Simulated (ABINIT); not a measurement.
A series of runs on AlN (P6_3/mmc).

```
Al N
1.0
     3.31212    0.00000    0.00000
    -1.65606    2.86838    0.00000
     0.00000    0.00000    4.18756
Al N
2 2
Cartesian
  0.0000 1.9123 3.1407
  1.6561 0.9561 1.0469
  0.0000 1.9123 1.0469
  1.6561 0.9561 3.1407
```

The cell and positions are those that the Materials Project relaxed with its own functionals (PBE, PBE+U or r2SCAN), kept fixed. This is not the form that AlN usually takes at ambient conditions.

G0W0 on LDA (3×3×4 mesh, Godby-Needs plasmon pole), bands and screening cutoff raised together. Program: ABINIT 10.8.3.

| run | 1000 / bands | G0W0 gap (eV) |
| --- | --- | --- |
| 1018 bands, screening to 598.7 eV | 0.9823 | 4.706 |
| 703 bands, screening to 466.9 eV | 1.422 | 4.695 |
| 477 bands, screening to 359.2 eV | 2.096 | 4.678 |
| 208 bands, screening to 203.5 eV | 4.808 | 4.620 |
| 134 bands, screening to 149.7 eV | 7.463 | 4.562 |

**Question.** Fit the values against 1000 / bands by a straight line and predict the withheld run, 312 bands, screening to 269.4 eV (1000 / bands = 3.205). How good is the prediction?

Least squares: the means are x = 3.354 and y = 4.652 eV; Σ(x − x̄)(y − ȳ) = -0.6601 and Σ(x − x̄)² = 29.93, so the slope is -0.02205.

G0W0: 4.726 −0.0221 x eV, with an r.m.s. residual of 0.001 eV. It predicts 4.655 eV; the run gave 4.654 eV, a miss of −0.001 eV, 1 % of the range of the series. The prediction is good.

The intercept estimates the gap at the basis limit on this mesh.

Limits: not at the basis limit; coarse k mesh.

Measured cost of this study's runs, whether or not they are used above (ABINIT, LDA, AlN, 4 atoms, cutoff 36 Ha), all on 4 MPI ranks of Arm Neoverse V2, shared host:

| run | k-mesh | bands | screening cutoff | frequencies | wall time |
| --- | --- | --- | --- | --- | --- |
| SCF | 6×6×6 | – | – | – | 8.1 s |
| states at fixed density | 3×3×4 | 1026 | – | – | 49 s |
| screening | 3×3×4 | 134 | 5.5 Ha | plasmon pole | 14 s |
| G0W0 self-energy | 3×3×4 | 134 | 5.5 Ha | plasmon pole | 5.8 s |
| screening | 3×3×4 | 208 | 7.5 Ha | plasmon pole | 22 s |
| G0W0 self-energy | 3×3×4 | 208 | 7.5 Ha | plasmon pole | 14 s |
| screening | 3×3×4 | 312 | 9.9 Ha | plasmon pole | 57 s |
| G0W0 self-energy | 3×3×4 | 312 | 9.9 Ha | plasmon pole | 52 s |
| screening | 3×3×4 | 477 | 13.2 Ha | plasmon pole | 2.3 min |
| G0W0 self-energy | 3×3×4 | 477 | 13.2 Ha | plasmon pole | 2.8 min |
| screening | 3×3×4 | 703 | 17.2 Ha | plasmon pole | 6.3 min |
| G0W0 self-energy | 3×3×4 | 703 | 17.2 Ha | plasmon pole | 9.1 min |
| screening | 3×3×4 | 1018 | 22 Ha | plasmon pole | 19 min |
| G0W0 self-energy | 3×3×4 | 1018 | 22 Ha | plasmon pole | 28 min |

Each time is that of one step. Some steps read the files of earlier runs, which need not all be listed here.

[Paths, hosts, dates, memory and timing lines, banners, echoed tables and standing remarks are left out of the program output.]

[Logs are printed without paths, hosts, clocks, repeated set-up lines and the standing remarks that a program may print on its own settings, such as how far it seeks lower states.]

[Runs of the session that timed out or met a known fault of the program may be left out.]

[Hosts, paths, dates, database ids (printed as entryN), source tags and the programs' standing remarks are cut or masked in the printed files.]

[G0W0 gaps are taken among the corrected bands and points alone; a level outside them can change the order at an edge.]

[Where the unnamed code stands beside ABINIT at settings called matched, ABINIT's density can come from a denser mesh and the files from another edition; pairs whose starting gaps differed by over 0.03 eV were left out, so agreement reads better than it is.]
